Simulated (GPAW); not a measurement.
## Cost against accuracy in the optics of BeS

Settings are changed, step by step, from a base run on BeS. The cell comes from an older database entry, whose edges can differ from later determinations, mostly by under a per cent.

Program: GPAW 26.7.0. Level of theory: DFT, LDA, plane-wave PAW (GPAW data sets), scalar-relativistic, RPA, optical limit. Results are calculated unless marked as measured.

The database entry behind the starting cell differs from later determinations by our own check (0.1 to 0.3 % short, probably kX units), so it need not match the best structure at ambient conditions.

## 1. The starting structure

Symmetry: F-43m, No. 216, cubic system. Conventional cell: a = 4.850 Å, b = 4.850 Å, c = 4.850 Å, α = 90.00°, β = 90.00°, γ = 90.00°. Nearest to S lie 4 Be at 2.10 Å. Be has 4 S at 2.10 Å nearest. Farther neighbours and most contacts between anions are not listed.

Structure file:

```xyz
2
Lattice="0.0000 2.4250 2.4250 2.4250 0.0000 2.4250 2.4250 2.4250 0.0000" Properties=species:S:1:pos:R:3 pbc="T T T"
S     3.6375    3.6375    3.6375
Be    0.0000    0.0000    0.0000
```

## 2. Bands for the response

At the fixed density, many empty bands are solved on the mesh of the response, since the spectrum sums over them.

This step: DFT, LDA, plane-wave PAW (GPAW data sets), scalar-relativistic, bands at fixed density (GPAW 26.7.0).

The input, nscf.py:

```python
from ase.dft.bandgap import bandgap
from gpaw import GPAW, FermiDirac

calc = GPAW('gs.gpw').fixed_density(kpts={'size': (12, 12, 12), 'gamma': True}, nbands=27, convergence={'bands': 21},
                                    occupations=FermiDirac(0.001), txt='nscf.txt')
print('gap (eV)', bandgap(calc, output=None)[0])
print('direct gap (eV)', bandgap(calc, direct=True, output=None)[0])
print('top band over the Fermi level (eV)', min(calc.get_eigenvalues(kpt=k)[20] for k in range(len(calc.get_ibz_k_points()))) - calc.get_fermi_level())
calc.write('full.gpw', mode='all')
```

Launch:

```sh
$ OMP_NUM_THREADS=1 python nscf.py
```

Numbers of over 12 decimals in the logs are rounded to 6 here.

What it wrote:

```text
Diagonalizing LCAO Hamiltonian
Converting LCAO to pw mode
convergence criteria:
- Maximum integral of absolute [eigenst]ate change: 4e-08 eV^2 / valence electron
maximum number of iterations: 150

SCF iterations
|iter     |      energy | eigst |  dens |
|iter:   1||             | +3.17 |       |
|iter:   2||             | +1.47 |       |
|iter:   3||             | -0.82 |       |
|iter:   4||             | -2.44 |       |
|iter:   5||             | -4.28 |       |
|iter:   6||             | -5.77 |       |
|iter:   7||             | -7.13 |       |
|iter:   8||             | -8.01c|       |
SCF steps: 8
  __  _  _
 | _ |_)|_||  |
 |__||  | ||/\| - 26.7.0

Versions:
  Python: 3.12.14
  ASE:    3.29.0
  Numpy:  2.5.5
  Scipy:  1.18.1
  Libxc:  7.0.0

Input parameters:
  mode=PW(ecut=400.0),
  convergence={'bands': 21},
  gpts=array([16, 16, 16]),
  kpts=MonkhorstPack(size=(12, 12, 12), gamma=True),
  maxiter=150,
  nbands=27,
  occupations=Occupations(name='fermi-dirac', width=0.001, fixmagmom=False),
  parallel={},
  xc=XC(name='LDA')

--- standard output ---
gap (eV) 2.898080
direct gap (eV) 5.508472
top band over the Fermi level (eV) 27.283283
```

It took 10 s on 1 thread of Intel Xeon Platinum 8488C (Sapphire Rapids), shared host; peak memory 0.15 GiB.

Numbers from this step:

| Quantity | Value |
| --- | --- |
| gap on the k-mesh | 2.898 eV |
| direct gap on the mesh | 5.508 eV |

## 3. Dielectric function, RPA

Transitions between filled and empty bands, summed over the zone, give the optical response, so mesh, band count and broadening shape it.

The induced potential is part of this response.

This step: DFT, LDA, plane-wave PAW (GPAW data sets), scalar-relativistic, RPA, optical limit (GPAW 26.7.0).

The input, df.py:

```python
from gpaw.response.df import DielectricFunction

df = DielectricFunction('full.gpw', frequencies={'type': 'nonlinear', 'domega0': 0.03, 'omega2': 8},
                        ecut=50,
                        eta=0.1,
                        nbands=21,
                        txt='df.txt')
for direction in ['x']:
    df.get_dielectric_function(xc='RPA', direction=direction, filename=f'df_{direction}.csv')
```

Launch:

```sh
$ OMP_NUM_THREADS=1 python df.py
```

What it wrote:

```text
Using integrator: PointIntegrator
NonLinearFrequencyDescriptor(from 0.000 to 49.084 eV, 463 points)
Nonperiodic BCs:  [False False False]
Using integrator: PointIntegrator
NonLinearFrequencyDescriptor(from 0.000 to 49.084 eV, 463 points)
Nonperiodic BCs:  [False False False]

Calculating chi0 body with:
    Ground state adapter containing:
    Number of spins: 1
    Number of kpoints: 1728
    Number of irreducible kpoints: 72
    Number of completely occupied states: 4
    Number of partially occupied states: 4

    Linear response parametrization:
    q_c: [0.0, 0.0, 0.0]
[...]
Calculating chi0 optical extensions with:
    Ground state adapter containing:
    Number of spins: 1
    Number of kpoints: 1728
    Number of irreducible kpoints: 72
    Number of completely occupied states: 4
    Number of partially occupied states: 4

    Linear response parametrization:
    Number of frequency points: 463
    Planewave cutoff: 50.0
    Number of bands: 21
    Number of planewaves: 15
    Broadening (eta): 0.1
Integrating chi0 head and wings.

Symmetries of q_c:
    Direct symmetries (Uq -> q): 24
    Indirect symmetries (TUq -> q): 24
In total 48 allowed symmetries.

72 groups of equivalent kpoints. 95.833333% reduction.

Integral kind: spectral function wings
```

Wall time 2.4 s (1 thread); peak memory 0.17 GiB.

This step gave:

* electronic dielectric constant ε∞, mean over x, y and z (by symmetry where fewer were run): 5.118
* main peak of Im epsilon, first axis: 6.796 eV
* centre of weight of the strongest loss peak in the window: 21.18 eV

Values under the direct gap are tails of Lorentzian lines. Table of Im ε, E ∥ x by photon energy; read off at these points:

photon energy (eV), Im ε, E ∥ x and a bar:
```
      0.0        0.0 
      1.0        0.0 
      2.0        0.0 
      3.0        0.1 
      4.0        0.1 
      5.0        0.5 #
      6.0        7.6 ##############
      6.8       16.8 ##############################
      7.0       11.7 #####################
      8.0        8.1 ##############
      9.0        4.9 #########
      9.6        6.2 ###########
     10.0        4.0 #######
     11.0        1.8 ###
     12.0        2.4 ####
     13.0        1.6 ###
     14.0        1.1 ##
     15.0        1.2 ##
     16.0        0.6 #
     17.0        0.7 #
     18.0        0.5 #
     19.0        0.4 #
     20.0        0.5 #
     21.0        0.4 #
     22.0        0.3 
     23.0        0.2 
     24.0        0.2
```

The Im ε, E ∥ x has its highest peak at 6.82 eV. 

## 4. Local-field cutoff, 20 eV

Local fields come from the short-wavelength part of the response; the cutoff sets how many plane waves describe it.

df.py: that of step 3 with these lines changed.

```diff
@@ -3,3 +3,3 @@
 df = DielectricFunction('full.gpw', frequencies={'type': 'nonlinear', 'domega0': 0.03, 'omega2': 8},
-                        ecut=50,
+                        ecut=20,
                         eta=0.1,
```

Launch:

```sh
$ OMP_NUM_THREADS=1 python df.py
```

What it wrote:

```text
Using integrator: PointIntegrator
NonLinearFrequencyDescriptor(from 0.000 to 49.084 eV, 463 points)
Nonperiodic BCs:  [False False False]
Using integrator: PointIntegrator
NonLinearFrequencyDescriptor(from 0.000 to 49.084 eV, 463 points)
Nonperiodic BCs:  [False False False]

Calculating chi0 body with:
    Ground state adapter containing:
    Number of spins: 1
    Number of kpoints: 1728
    Number of irreducible kpoints: 72
    Number of completely occupied states: 4
    Number of partially occupied states: 4

    Linear response parametrization:
    q_c: [0.0, 0.0, 0.0]
[...]
Calculating chi0 optical extensions with:
    Ground state adapter containing:
    Number of spins: 1
    Number of kpoints: 1728
    Number of irreducible kpoints: 72
    Number of completely occupied states: 4
    Number of partially occupied states: 4

    Linear response parametrization:
    Number of frequency points: 463
    Planewave cutoff: 20.0
    Number of bands: 21
    Number of planewaves: 9
    Broadening (eta): 0.1
Integrating chi0 head and wings.

Symmetries of q_c:
    Direct symmetries (Uq -> q): 24
    Indirect symmetries (TUq -> q): 24
In total 48 allowed symmetries.

72 groups of equivalent kpoints. 95.833333% reduction.

Integral kind: spectral function wings
```

It took 2.3 s on 1 thread; peak memory 0.17 GiB.

Numbers from this step:

```
electronic dielectric constant ε∞, mean over x, y and z (by symmetry where fewer were run) : 5.217
main peak of Im epsilon, first axis                                                        : 6.794 eV
centre of weight of the strongest loss peak in the window                                  : 21.58 eV
```

The local-field cutoff is low, so local fields may not be converged.

The runs together. Table of Im ε by photon energy; read off at these points:

```csv
photon energy (eV),base run,"local-field cutoff, 20 eV"
0.0,0,0
1.0,0.0153,0.0158
2.0,0.0350,0.0360
3.0,0.0676,0.0695
4.0,0.141,0.145
5.0,0.462,0.473
6.0,7.64,7.72
6.8,16.8,17.4
7.0,11.7,12.3
8.0,8.08,8.61
9.0,4.95,5.06
9.6,6.16,6.27
10.0,3.99,3.89
11.0,1.80,1.84
12.0,2.41,2.33
13.0,1.63,1.62
14.0,1.12,1.12
15.0,1.21,1.22
16.0,0.567,0.554
17.0,0.716,0.696
18.0,0.484,0.475
19.0,0.415,0.414
20.0,0.484,0.480
21.0,0.447,0.457
22.0,0.255,0.242
23.0,0.221,0.198
24.0,0.182,0.158
```

ε∞ goes from 5.12 to 5.22, the main peak hardly moves (6.796 to 6.794 eV) and the centre of weight of the strongest loss peak goes from 21.2 to 21.6 eV, at about the same cost with the bands' step included (this step alone took 2.3 s, against 2.4 s).

## 5. One more variant

In this try the input is made faulty on purpose, to show what that does.

This step: DFT, LDA, plane-wave PAW (GPAW data sets), scalar-relativistic, linear-response TDDFT with the alda2 kernel, optical limit (GPAW 26.7.0).

The input, df.py:

```python
from gpaw.response.df import DielectricFunction

df = DielectricFunction('full.gpw', frequencies={'type': 'nonlinear', 'domega0': 0.03, 'omega2': 8},
                        ecut=50,
                        eta=0.1,
                        nbands=21,
                        txt='df.txt')
for direction in ['x']:
    df.get_dielectric_function(xc='ALDA2', direction=direction, filename=f'df_{direction}.csv')
```

Launch:

```sh
$ OMP_NUM_THREADS=1 python df.py
```

What it wrote:

```text
Using integrator: PointIntegrator
NonLinearFrequencyDescriptor(from 0.000 to 49.084 eV, 463 points)
Nonperiodic BCs:  [False False False]
Using integrator: PointIntegrator
NonLinearFrequencyDescriptor(from 0.000 to 49.084 eV, 463 points)
Nonperiodic BCs:  [False False False]

Calculating chi0 body with:
    Ground state adapter containing:
    Number of spins: 1
    Number of kpoints: 1728
    Number of irreducible kpoints: 72
    Number of completely occupied states: 4
    Number of partially occupied states: 4

    Linear response parametrization:
    q_c: [0.0, 0.0, 0.0]
    Number of frequency points: 463
    Planewave cutoff: 50.0
    Number of bands: 21
    Number of planewaves: 15
    Broadening (eta): 0.1

Integrating chi0 body.

Symmetries of q_c:
    Direct symmetries (Uq -> q): 24
    Indirect symmetries (TUq -> q): 24
In total 48 allowed symmetries.

72 groups of equivalent kpoints. 95.833333% reduction.

Integral kind: spectral function

Calculating chi0 optical extensions with:
    Ground state adapter containing:
    Number of spins: 1
    Number of kpoints: 1728
    Number of irreducible kpoints: 72
    Number of completely occupied states: 4
    Number of partially occupied states: 4

    Linear response parametrization:
    Number of frequency points: 463
    Planewave cutoff: 50.0
    Number of bands: 21
    Number of planewaves: 15
    Broadening (eta): 0.1
Integrating chi0 head and wings.

Symmetries of q_c:
    Direct symmetries (Uq -> q): 24
    Indirect symmetries (TUq -> q): 24
In total 48 allowed symmetries.

72 groups of equivalent kpoints. 95.833333% reduction.

Integral kind: spectral function wings

--- standard output ---
[traceback left out]
AssertionError
```

Elapsed: 2.5 s, on 1 thread; peak memory 0.17 GiB.

The run ended with an error.

The fault put into the input: a kernel that the program lacks.

The cure is a kernel that the program knows, such as RPA or ALDA.

## 6. Bootstrap kernel with scissors of 1 eV

The bootstrap kernel takes its long-range strength from the dielectric function itself, with no typed parameter.

This step: DFT, LDA, plane-wave PAW (GPAW data sets), scalar-relativistic, linear-response TDDFT with the bootstrap kernel, optical limit (GPAW 26.7.0).

df.py: that of step 5 with these lines changed.

```diff
@@ -6,4 +6,5 @@
                         nbands=21,
+                        eshift=1,
                         txt='df.txt')
 for direction in ['x']:
-    df.get_dielectric_function(xc='ALDA2', direction=direction, filename=f'df_{direction}.csv')
+    df.get_dielectric_function(xc='Bootstrap', direction=direction, filename=f'df_{direction}.csv')
```

Launch:

```sh
$ OMP_NUM_THREADS=1 python df.py
```

What it wrote:

```text
Using integrator: PointIntegrator
NonLinearFrequencyDescriptor(from 0.000 to 49.084 eV, 463 points)
Nonperiodic BCs:  [False False False]
Using integrator: PointIntegrator
NonLinearFrequencyDescriptor(from 0.000 to 49.084 eV, 463 points)
Nonperiodic BCs:  [False False False]

Calculating chi0 body with:
    Ground state adapter containing:
    Number of spins: 1
    Number of kpoints: 1728
    Number of irreducible kpoints: 72
    Number of completely occupied states: 4
    Number of partially occupied states: 4

    Linear response parametrization:
    q_c: [0.0, 0.0, 0.0]
[...]
Calculating chi0 optical extensions with:
    Ground state adapter containing:
    Number of spins: 1
    Number of kpoints: 1728
    Number of irreducible kpoints: 72
    Number of completely occupied states: 4
    Number of partially occupied states: 4

    Linear response parametrization:
    Number of frequency points: 463
    Planewave cutoff: 50.0
    Number of bands: 21
    Number of planewaves: 15
    Broadening (eta): 0.1
Integrating chi0 head and wings.

Symmetries of q_c:
    Direct symmetries (Uq -> q): 24
    Indirect symmetries (TUq -> q): 24
In total 48 allowed symmetries.

72 groups of equivalent kpoints. 95.833333% reduction.

Integral kind: spectral function wings
```

It took 2.3 s on 1 thread; peak memory 0.17 GiB.

Numbers from this step:

```
electronic dielectric constant ε∞, mean over x, y and z (by symmetry where fewer were run) : 5.385
main peak of Im epsilon, first axis                                                        : 7.194 eV
```

The runs together. Im ε against photon energy; read off at these points:

```csv
photon energy (eV),base run,bootstrap kernel with scissors of 1 eV
0.0,0,0
1.0,0.0153,0.0147
2.0,0.0350,0.0329
3.0,0.0676,0.0609
4.0,0.141,0.115
5.0,0.462,0.259
6.0,7.64,1.15
6.8,16.8,21.0
7.0,11.7,20.3
7.2,11.3,22.6
8.0,8.08,9.52
9.0,4.95,5.92
9.6,6.16,3.65
10.0,3.99,4.00
11.0,1.80,2.72
12.0,2.41,1.53
13.0,1.63,1.97
14.0,1.12,1.44
15.0,1.21,0.986
16.0,0.567,1.08
17.0,0.716,0.505
18.0,0.484,0.647
19.0,0.415,0.444
20.0,0.484,0.387
21.0,0.447,0.450
22.0,0.255,0.425
23.0,0.221,0.237
24.0,0.182,0.210
```

ε∞ goes from 5.12 to 5.38 and the main peak goes from 6.80 to 7.19 eV, at about the same cost with the bands' step included (this step alone took 2.3 s, against 2.4 s). Kernel and scissors change together here, so their effects are mixed.

## 7. ALDA kernel

ALDA on top of RPA lets exchange and correlation respond too.

This step: DFT, LDA, plane-wave PAW (GPAW data sets), scalar-relativistic, linear-response TDDFT with the ALDA kernel, optical limit (GPAW 26.7.0).

The input, df.py:

```python
from gpaw.response.df import DielectricFunction

df = DielectricFunction('full.gpw', frequencies={'type': 'nonlinear', 'domega0': 0.03, 'omega2': 8},
                        ecut=50,
                        eta=0.1,
                        nbands=21,
                        txt='df.txt')
for direction in ['x']:
    df.get_dielectric_function(xc='ALDA', direction=direction, filename=f'df_{direction}.csv')
```

Launch:

```sh
$ OMP_NUM_THREADS=1 python df.py
```

What it wrote:

```text
Using integrator: PointIntegrator
NonLinearFrequencyDescriptor(from 0.000 to 49.084 eV, 463 points)
Nonperiodic BCs:  [False False False]
Using integrator: PointIntegrator
NonLinearFrequencyDescriptor(from 0.000 to 49.084 eV, 463 points)
Nonperiodic BCs:  [False False False]

Calculating chi0 body with:
    Ground state adapter containing:
    Number of spins: 1
    Number of kpoints: 1728
    Number of irreducible kpoints: 72
    Number of completely occupied states: 4
    Number of partially occupied states: 4

    Linear response parametrization:
    q_c: [0.0, 0.0, 0.0]
[...]
Calculating chi0 optical extensions with:
    Ground state adapter containing:
    Number of spins: 1
    Number of kpoints: 1728
    Number of irreducible kpoints: 72
    Number of completely occupied states: 4
    Number of partially occupied states: 4

    Linear response parametrization:
    Number of frequency points: 463
    Planewave cutoff: 50.0
    Number of bands: 21
    Number of planewaves: 15
    Broadening (eta): 0.1
Integrating chi0 head and wings.

Symmetries of q_c:
    Direct symmetries (Uq -> q): 24
    Indirect symmetries (TUq -> q): 24
In total 48 allowed symmetries.

72 groups of equivalent kpoints. 95.833333% reduction.

Integral kind: spectral function wings
```

Run time: 2.8 s. Hardware: 1 thread; peak memory 0.26 GiB.

Numbers from this step:

```
electronic dielectric constant ε∞, mean over x, y and z (by symmetry where fewer were run) : 5.277
main peak of Im epsilon, first axis                                                        : 6.794 eV
centre of weight of the strongest loss peak in the window                                  : 21.61 eV
```

The runs together. Table of Im ε by photon energy; read off at these points:

```csv
photon energy (eV),base run,ALDA kernel
0.0,0,0
1.0,0.0153,0.0161
2.0,0.0350,0.0367
3.0,0.0676,0.0710
4.0,0.141,0.148
5.0,0.462,0.486
6.0,7.64,8.06
6.8,16.8,17.6
7.0,11.7,12.3
8.0,8.08,8.58
9.0,4.95,5.30
9.6,6.16,6.28
10.0,3.99,3.89
11.0,1.80,1.88
12.0,2.41,2.41
13.0,1.63,1.72
14.0,1.12,1.14
15.0,1.21,1.20
16.0,0.567,0.543
17.0,0.716,0.686
18.0,0.484,0.472
19.0,0.415,0.412
20.0,0.484,0.454
21.0,0.447,0.435
22.0,0.255,0.218
23.0,0.221,0.198
24.0,0.182,0.153
```

ε∞ goes from 5.12 to 5.28, the main peak hardly moves (6.796 to 6.794 eV) and the centre of weight of the strongest loss peak goes from 21.2 to 21.6 eV, at about the same cost with the bands' step included (this step alone took 2.8 s, against 2.4 s).

## 8. Runs side by side

Missteps, static runs and runs along another axis are left out of this table.

Times include the step that made the bands; memory is that of the last step alone.

Times are for 1 thread of Intel Xeon Platinum 8488C (Sapphire Rapids), shared host. Results by setting:

```csv
no.,run,"electronic dielectric constant ε∞, mean over x, y and z (by symmetry where fewer were run)","main peak of Im epsilon, first axis (eV)",time,memory (GiB)
1,"dielectric function, RPA",5.118,6.796,13 s,0.17
2,"local-field cutoff, 20 eV",5.217,6.794,13 s,0.17
3,bootstrap kernel with scissors of 1 eV,5.385,7.194,13 s,0.17
4,ALDA kernel,5.277,6.794,13 s,0.26
```

## 9. Results

```
electronic dielectric constant ε∞, mean over x, y and z (by symmetry where fewer were run) (RPA) : 5.12
main peak of Im epsilon, first axis                                                              : 6.80 eV
centre of weight of the strongest loss peak in the window, first axis                            : 21.2 eV
```

What this shows: ε∞, missteps apart, moves most in “bootstrap kernel with scissors of 1 eV” (+5 %), “ALDA kernel” (+3 %) and “local-field cutoff, 20 eV” (+2 %). On the mesh the gap is 2.90 eV and the least direct gap 5.51 eV, so on this mesh the band edges lie at different points. Across the runs of step 8 the electronic dielectric constant ε∞, mean over x, y and z (by symmetry where fewer were run) runs from 5.12 (dielectric function, RPA) to 5.38 (bootstrap kernel with scissors of 1 eV). In the base spectrum excitons and phonon-assisted transitions are missing; LDA gaps are as a rule too small, which pulls the onset down and ε∞ up. Long-range and bootstrap kernels model the attraction of electron and hole only roughly. The sum runs over mesh points, so small or evenly spaced maxima can still be ripples of the mesh. Besides steps told in other documents, this task had 1 run with a known fault of program or setting; those not told in a step above aren't shown.

[Machine, clock and banner lines and Python warnings are left out of the logs.]

[Logs are printed without paths, hosts, clocks, repeated set-up lines and the standing remarks that a program may print on its own settings, such as how far it seeks lower states.]

[Hosts, paths, dates, database ids (printed as entryN), source tags and the programs' standing remarks are cut or masked in the printed files.]
